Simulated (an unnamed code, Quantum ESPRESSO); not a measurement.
**MgTe (F-43m): what goes wrong in a phonon run**

What do faulty inputs do to a phonon run on MgTe (F-43m)?

Program: Quantum ESPRESSO 7.5. Level of theory: DFT PBE, scalar-relativistic, plane waves, SSSP efficiency pseudopotentials. Results are calculated unless marked as measured.

### Step 1. Set-up

The structure is cubic, space group F-43m (No. 216). The conventional cell has a = 6.505 Å, b = 6.505 Å, c = 6.505 Å, α = 90.00°, β = 90.00°, γ = 90.00°. Mg has 4 Te at 2.82 Å nearest. Te has 4 Mg at 2.82 Å nearest. Farther neighbours and most contacts between anions are not listed.

### Step 2. Ground state

Perturbation theory inherits every error of the wavefunctions, so the threshold is set near the limit of the arithmetic. With a gap, occupations are fixed, which also allows the response to an electric field.

Input file scf.in:

```
&control
   calculation = 'scf'
   prefix = 'x'
   outdir = './tmp'
   pseudo_dir = './pseudo'
   tprnfor = .true.
   tstress = .true.
/
&system
   ibrav = 0
   nat = 2
   ntyp = 2
   ecutwfc = 60.0
   ecutrho = 480.0
   occupations = 'fixed'
   nbnd = 6
/
&electrons
   conv_thr = 1.0d-12
   mixing_beta = 0.7
   electron_maxstep = 100
/
ATOMIC_SPECIES
 Mg     24.3050  Mg.upf
 Te    127.6000  Te.upf
CELL_PARAMETERS angstrom
    -3.252391021    0.000000000    3.252391021
     0.000000000    3.252391021    3.252391021
    -3.252391021    3.252391021    0.000000000
ATOMIC_POSITIONS crystal
 Mg     0.000000000   0.000000000   0.000000000
 Te     0.750000000   0.750000000   0.750000000
K_POINTS automatic
 6 6 6 0 0 0
```

Command:

```
$ OMP_NUM_THREADS=1 mpirun -n 4 pw.x -nk 4 -in scf.in > scf.out
```

Output:

```text
[banners, grids, parts of the stress and lines that vanish by symmetry left out]
Program PWSCF v.7.5
     file Mg.upf: wavefunction(s)  3S renormalized
     Message from routine setup:
[...]
kinetic-energy cutoff     =      60.0000  Ry
     charge density cutoff     =     480.0000  Ry
     scf convergence threshold =      1.0E-12
[...]
Exchange-correlation= SLA  PW   PBE  PBE
                           (   1   4   3   4   0   0   0)
[...]
24 Sym. Ops. (no inversion) found
[...]
number of k points=    16
[...]
End of self-consistent calculation
[...]
highest occupied, lowest unoccupied level (ev):     2.1006    4.4391
!    total energy              =     -60.24579757 Ry
[...]
convergence has been achieved in  13 iterations
[...]
atom    1 type  1   force =    -0.00000000    0.00000000   -0.00000000
     atom    2 type  2   force =     0.00000000   -0.00000000    0.00000000
     Total force =     0.000000     Total SCF correction =     0.000000
[...]
total   stress  (Ry/bohr**3)                   (kbar)     P=       -0.00
[...]
XML data file, charge density, pseudopotentials, collected wavefunctions

   JOB DONE.
```

Run time: 6.8 s. Hardware: 4 MPI ranks of Arm Neoverse V1, shared host; 27 s of CPU time.

This step gave:

```yaml
volume_per_atom: 34.40 Å³
pressure: 0 GPa
gap_on_the_k_mesh: 2.338 eV
```

The cell stands at 0 GPa, close enough for phonons.

### Step 3. Phonons on a q mesh

Linear response treats each wavevector in the unit cell, with no supercell; the 2×2×2 mesh fixes the range of the force constants to be had.

Input file ph.in:

```
phonons
&inputph
   prefix = 'x'
   outdir = './tmp'
   fildyn = 'x.dyn'
   tr2_ph = 1.0d-18
   epsil = .true.
   ldisp = .true.
   nq1 = 2
   nq2 = 2
   nq3 = 2
/
```

Command:

```
$ OMP_NUM_THREADS=1 mpirun -n 4 ph.x -nk 4 -in ph.in > ph.out
```

Output:

```text
[banners, grids, parts of the stress and lines that vanish by symmetry left out]
[banner, memory and clock lines left out]
Program PHONON v.7.5

     ./tmp/x.save/

     file Mg.upf: wavefunction(s)  3S renormalized

     IMPORTANT: XC functional enforced from input :
     Exchange-correlation= PBE
                           (   1   4   3   4   0   0   0)
     Any further DFT definition will be discarded
     Please, verify this is what you really want

     G-vector sticks info

     Reading collected, re-writing distributed wavefunctions in ./tmp/

     Dynamical matrices for ( 2, 2, 2)  uniform grid of q-points
     (   3 q-points):
       N         xq(1)         xq(2)         xq(3)
       1   0.000000000   0.000000000   0.000000000
       2   0.353553391  -0.353553391   0.353553391
       3   0.000000000  -0.707106781   0.000000000

     Number and degeneracy of irreps per q-point
       N         xq(1)         xq(2)         xq(3)   N irreps
       1   0.000000000   0.000000000   0.000000000       2
        3   3
       2   0.353553391  -0.353553391   0.353553391       4
        1   1   2   2
       3   0.000000000  -0.707106781   0.000000000       4
[...]
Calculation of q =    0.0000000   0.0000000   0.0000000

     phonons

     bravais-lattice index     =            0
     lattice parameter (alat)  =       8.6919  a.u.
     unit-cell volume          =     464.3387 (a.u.)^3
     number of atoms/cell      =            2
     number of atomic types    =            2
     kinetic-energy cut-off    =      60.0000  Ry
     charge density cut-off    =     480.0000  Ry
     convergence threshold     =      1.0E-18
     beta                      =       0.7000
     number of iterations used =            4
     Exchange-correlation= PBE
                           (   1   4   3   4   0   0   0)

     celldm(1)=    8.69194  celldm(2)=    0.00000  celldm(3)=    0.00000
     celldm(4)=    0.00000  celldm(5)=    0.00000  celldm(6)=    0.00000

     crystal axes: (cart. coord. in units of alat)
               a(1) = ( -0.7071  0.0000  0.7071 )
               a(2) = (  0.0000  0.7071  0.7071 )
               a(3) = ( -0.7071  0.7071  0.0000 )

     reciprocal axes: (cart. coord. in units 2 pi/alat)
               b(1) = ( -0.7071 -0.7071  0.7071 )
               b(2) = (  0.7071  0.7071  0.7071 )
               b(3) = ( -0.7071  0.7071 -0.7071 )

     Atoms inside the unit cell:

     Cartesian axes

     site n.  atom      mass           positions (alat units)
        1  Mg     24.3050   tau(    1) = (    0.00000    0.00000    0.00000  )
        2  Te    127.6000   tau(    2) = (   -1.06066    1.06066    1.06066  )

     Computing dynamical matrix for
                    q = (   0.0000000   0.0000000   0.0000000 )

     25 Sym.Ops. (with q -> -q+G )

     G cutoff =  918.5752  (  82675 G-vectors)     FFT grid: ( 64, 64, 64)
     G cutoff =  459.2876  (  29123 G-vectors)  smooth grid: ( 45, 45, 45)
     number of k points=    16

     PseudoPot. # 1 for Mg read from file:
     ./pseudo/Mg.upf
     Pseudo is Projector augmented-wave + core cor, Zval =  2.0
     Shape of augmentation charge: PSQ

     PseudoPot. # 2 for Te read from file:
     ./pseudo/Te.upf
     Pseudo is Ultrasoft + core correction, Zval =  6.0

     Mode symmetry, T_d (-43m)  point group:

     Electric field:
     Dielectric constant
     Born effective charges in two ways

     Atomic displacements:
     There are    2 irreducible representations

     Representation     1      3 modes -  To be done

     Representation     2      3 modes -  To be done

     Alpha used in Ewald sum =   2.8000

     Electric Fields Calculation

      iter #   1   av.it.:   7.4
      thresh= 1.000E-02 alpha_mix =  0.700 |ddv_scf|^2 =  9.220E-08

      [... iterations left out ...]
      iter #   8   av.it.:  12.9
      thresh= 1.342E-10 alpha_mix =  0.700 |ddv_scf|^2 =  1.249E-19

     End of electric fields calculation

          Dielectric constant in cartesian axis

          (       5.648712939       0.000000000      -0.000000000 )
          (       0.000000000       5.648712939      -0.000000000 )
          (      -0.000000000      -0.000000000       5.648712939 )

          Effective charges (d Force / dE) in cartesian axis without acoustic sum rule applied (asr)

           atom    1  Mg    Mean Z*:        1.92920
      Ex  (        1.92920        0.00000       -0.00000 )
      Ey  (        0.00000        1.92920       -0.00000 )
      Ez  (       -0.00000       -0.00000        1.92920 )
           atom    2  Te    Mean Z*:       -1.97071
      Ex  (       -1.97071        0.00000        0.00000 )
      Ey  (        0.00000       -1.97071        0.00000 )
      Ez  (        0.00000        0.00000       -1.97071 )

          Effective charges Sum: Mean:       -0.04151
             -0.04151        0.00000        0.00000
              0.00000       -0.04151        0.00000
              0.00000        0.00000       -0.04151

          Effective charges (d Force / dE) in cartesian axis with asr applied:
           atom    1  Mg    Mean Z*:        1.94996
      E*x (        1.94996       -0.00000       -0.00000 )
      E*y (       -0.00000        1.94996       -0.00000 )
      E*z (       -0.00000       -0.00000        1.94996 )
           atom    2  Te    Mean Z*:       -1.94996
      E*x (       -1.94996        0.00000        0.00000 )
      E*y (        0.00000       -1.94996        0.00000 )
      E*z (        0.00000        0.00000       -1.94996 )

     Representation #   1 modes #   1   2   3

     Self-consistent Calculation

      iter #   1   av.it.:   5.5
      thresh= 1.000E-02 alpha_mix =  0.700 |ddv_scf|^2 =  8.415E-09

      [... iterations left out ...]
      iter #   8   av.it.:  14.0
      thresh= 1.016E-10 alpha_mix =  0.700 |ddv_scf|^2 =  1.775E-20

     End of self-consistent calculation

     Convergence has been achieved

     Representation #   2 modes #   4   5   6

     Self-consistent Calculation

[...]
[... iterations left out ...]
[...]
End of self-consistent calculation

     Convergence has been achieved

     Number of q in the star =    1
     List of q in the star:
[...]
Dielectric constant in cartesian axis

          (       5.648712939       0.000000000      -0.000000000 )
          (       0.000000000       5.648712939      -0.000000000 )
          (      -0.000000000      -0.000000000       5.648712939 )

          Effective charges (d Force / dE) in cartesian axis without acoustic sum rule applied (asr)

           atom    1  Mg    Mean Z*:        1.92920
      Ex  (        1.92920        0.00000       -0.00000 )
      Ey  (        0.00000        1.92920       -0.00000 )
      Ez  (       -0.00000       -0.00000        1.92920 )
           atom    2  Te    Mean Z*:       -1.97071
      Ex  (       -1.97071        0.00000        0.00000 )
      Ey  (        0.00000       -1.97071        0.00000 )
      Ez  (        0.00000        0.00000       -1.97071 )

          Effective charges Sum: Mean:       -0.04151
             -0.04151        0.00000        0.00000
              0.00000       -0.04151        0.00000
              0.00000        0.00000       -0.04151

          Effective charges (d Force / dE) in cartesian axis with asr applied:
           atom    1  Mg    Mean Z*:        1.94996
      E*x (        1.94996       -0.00000       -0.00000 )
      E*y (       -0.00000        1.94996       -0.00000 )
      E*z (       -0.00000       -0.00000        1.94996 )
           atom    2  Te    Mean Z*:       -1.94996
      E*x (       -1.94996        0.00000        0.00000 )
      E*y (        0.00000       -1.94996        0.00000 )
      E*z (        0.00000        0.00000       -1.94996 )

          Effective charges (d P / du) in cartesian axis

           atom      1Mg
      Px  (        1.92920       -0.00000       -0.00000 )
      Py  (       -0.00000        1.92920        0.00000 )
      Pz  (       -0.00000        0.00000        1.92920 )
           atom      2Te
      Px  (       -1.97072       -0.00000       -0.00000 )
      Py  (       -0.00000       -1.97072       -0.00000 )
      Pz  (       -0.00000       -0.00000       -1.97072 )

     Diagonalizing the dynamical matrix

     q = (    0.000000000   0.000000000   0.000000000 )

 **************************************************************************
     freq (    1) =      -0.027410 [THz] =      -0.914294 [cm-1]
     freq (    2) =      -0.027410 [THz] =      -0.914294 [cm-1]
     freq (    3) =      -0.027410 [THz] =      -0.914294 [cm-1]
     freq (    4) =       6.940479 [THz] =     231.509462 [cm-1]
     freq (    5) =       6.940479 [THz] =     231.509462 [cm-1]
     freq (    6) =       6.940479 [THz] =     231.509462 [cm-1]
 **************************************************************************

     Mode symmetry, T_d (-43m)  point group:

     freq (   1-   3) =         -0.9  [cm-1]   --> T_2  G_15 P_4   I+R
     freq (   4-   6) =        231.5  [cm-1]   --> T_2  G_15 P_4   I+R

     Calculation of q =    0.3535534  -0.3535534   0.3535534
     [... set-up and bands at k+q left out ...]

     Mode symmetry, C_3v (3m)   point group:

     Atomic displacements:
     There are    4 irreducible representations

     Representation     1      1 modes -  To be done

     Representation     2      1 modes -  To be done

[...]
Message from routine init_vloc:
     Interpolation table for Vloc re-allocated

     Alpha used in Ewald sum =   2.8000

     Representation #   1 mode #   1

     Self-consistent Calculation

[...]
[... iterations left out ...]
[...]
End of self-consistent calculation

     Convergence has been achieved

     Representation #   2 mode #   2

     Self-consistent Calculation

[...]
End of self-consistent calculation

     Convergence has been achieved

     Representation #   3 modes #   3   4

[...]
Convergence has been achieved

     Representation #   4 modes #   5   6

[...]
Convergence has been achieved

     Number of q in the star =    4
     List of q in the star:
[...]
Diagonalizing the dynamical matrix

     q = (    0.353553391  -0.353553391   0.353553391 )

 **************************************************************************
     freq (    1) =       1.191182 [THz] =      39.733553 [cm-1]
     freq (    2) =       1.191182 [THz] =      39.733553 [cm-1]
     freq (    3) =       3.453114 [THz] =     115.183473 [cm-1]
     freq (    4) =       6.781715 [THz] =     226.213678 [cm-1]
     freq (    5) =       6.781715 [THz] =     226.213678 [cm-1]
     freq (    6) =       7.803159 [THz] =     260.285378 [cm-1]
 **************************************************************************

     Mode symmetry, C_3v (3m)   point group:

     freq (   1-   2) =         39.7  [cm-1]   --> E    L_3
     freq (   3-   3) =        115.2  [cm-1]   --> A_1  L_1
     freq (   4-   5) =        226.2  [cm-1]   --> E    L_3
     freq (   6-   6) =        260.3  [cm-1]   --> A_1  L_1

     Calculation of q =    0.0000000  -0.7071068   0.0000000
     [... set-up and bands at k+q left out ...]

     Mode symmetry, D_2d (-42m) point group:

     Atomic displacements:
     There are    4 irreducible representations

[...]
Representation     3      2 modes -  To be done

     Representation     4      2 modes -  To be done

     Alpha used in Ewald sum =   2.8000

     Representation #   1 mode #   1

[...]
Convergence has been achieved

     Representation #   2 mode #   2

[...]
Convergence has been achieved

     Representation #   3 modes #   3   4

     Self-consistent Calculation

[...]
[... iterations left out ...]
[...]
End of self-consistent calculation

     Convergence has been achieved

     Representation #   4 modes #   5   6

     Self-consistent Calculation

      iter #   1   av.it.:   3.5
      thresh= 1.000E-02 alpha_mix =  0.700 |ddv_scf|^2 =  3.084E-09

      [... iterations left out ...]
      iter #   7   av.it.:  14.2
      thresh= 3.582E-10 alpha_mix =  0.700 |ddv_scf|^2 =  4.651E-19

     End of self-consistent calculation

     Convergence has been achieved

     Number of q in the star =    3
     List of q in the star:
[...]
2   0.000000000   0.000000000  -0.707106781
          3  -0.707106781   0.000000000   0.000000000

     Diagonalizing the dynamical matrix

     q = (    0.000000000  -0.707106781   0.000000000 )

 **************************************************************************
     freq (    1) =       1.659182 [THz] =      55.344364 [cm-1]
     freq (    2) =       1.659182 [THz] =      55.344364 [cm-1]
     freq (    3) =       3.513561 [THz] =     117.199794 [cm-1]
     freq (    4) =       6.503299 [THz] =     216.926717 [cm-1]
     freq (    5) =       6.503299 [THz] =     216.926717 [cm-1]
     freq (    6) =       8.249597 [THz] =     275.176952 [cm-1]
 **************************************************************************

     Mode symmetry, D_2d (-42m) point group:

     freq (   1-   2) =         55.3  [cm-1]   --> E    X_5  W_3
     freq (   3-   3) =        117.2  [cm-1]   --> A_1  X_1  W_1
     freq (   4-   5) =        216.9  [cm-1]   --> E    X_5  W_3
     freq (   6-   6) =        275.2  [cm-1]   --> B_2  X_3  W_2
```

Run time: 4 min. Hardware: 4 MPI ranks; 16 min of CPU time.

Read from the output:

| Property | Result |
| --- | --- |
| miss of the charge sum rule | 0.04151 e |
| largest acoustic frequency at the zone centre before the sum rule | -0.91 cm⁻¹ |
| highest optical zone-centre mode (no LO-TO term) | 231.5 cm⁻¹ |
| lowest optical zone-centre mode | 231.5 cm⁻¹ |
| mean high-frequency dielectric constant | 5.649 |
| largest Born charge in size (third of the trace) | 1.971 e |
| lowest mode on the q mesh (acoustic ones at the zone centre apart) | 39.73 cm⁻¹ |

(Part 1 of 2 ends here.)

[Host names and launcher messages were left out of these logs when they were recorded.]

[Logs are printed without paths, hosts, clocks, repeated set-up lines and the standing remarks that a program may print on its own settings, such as how far it seeks lower states.]

[Hosts, paths, dates, database ids (printed as entryN), source tags and the programs' standing remarks are cut or masked in the printed files.]
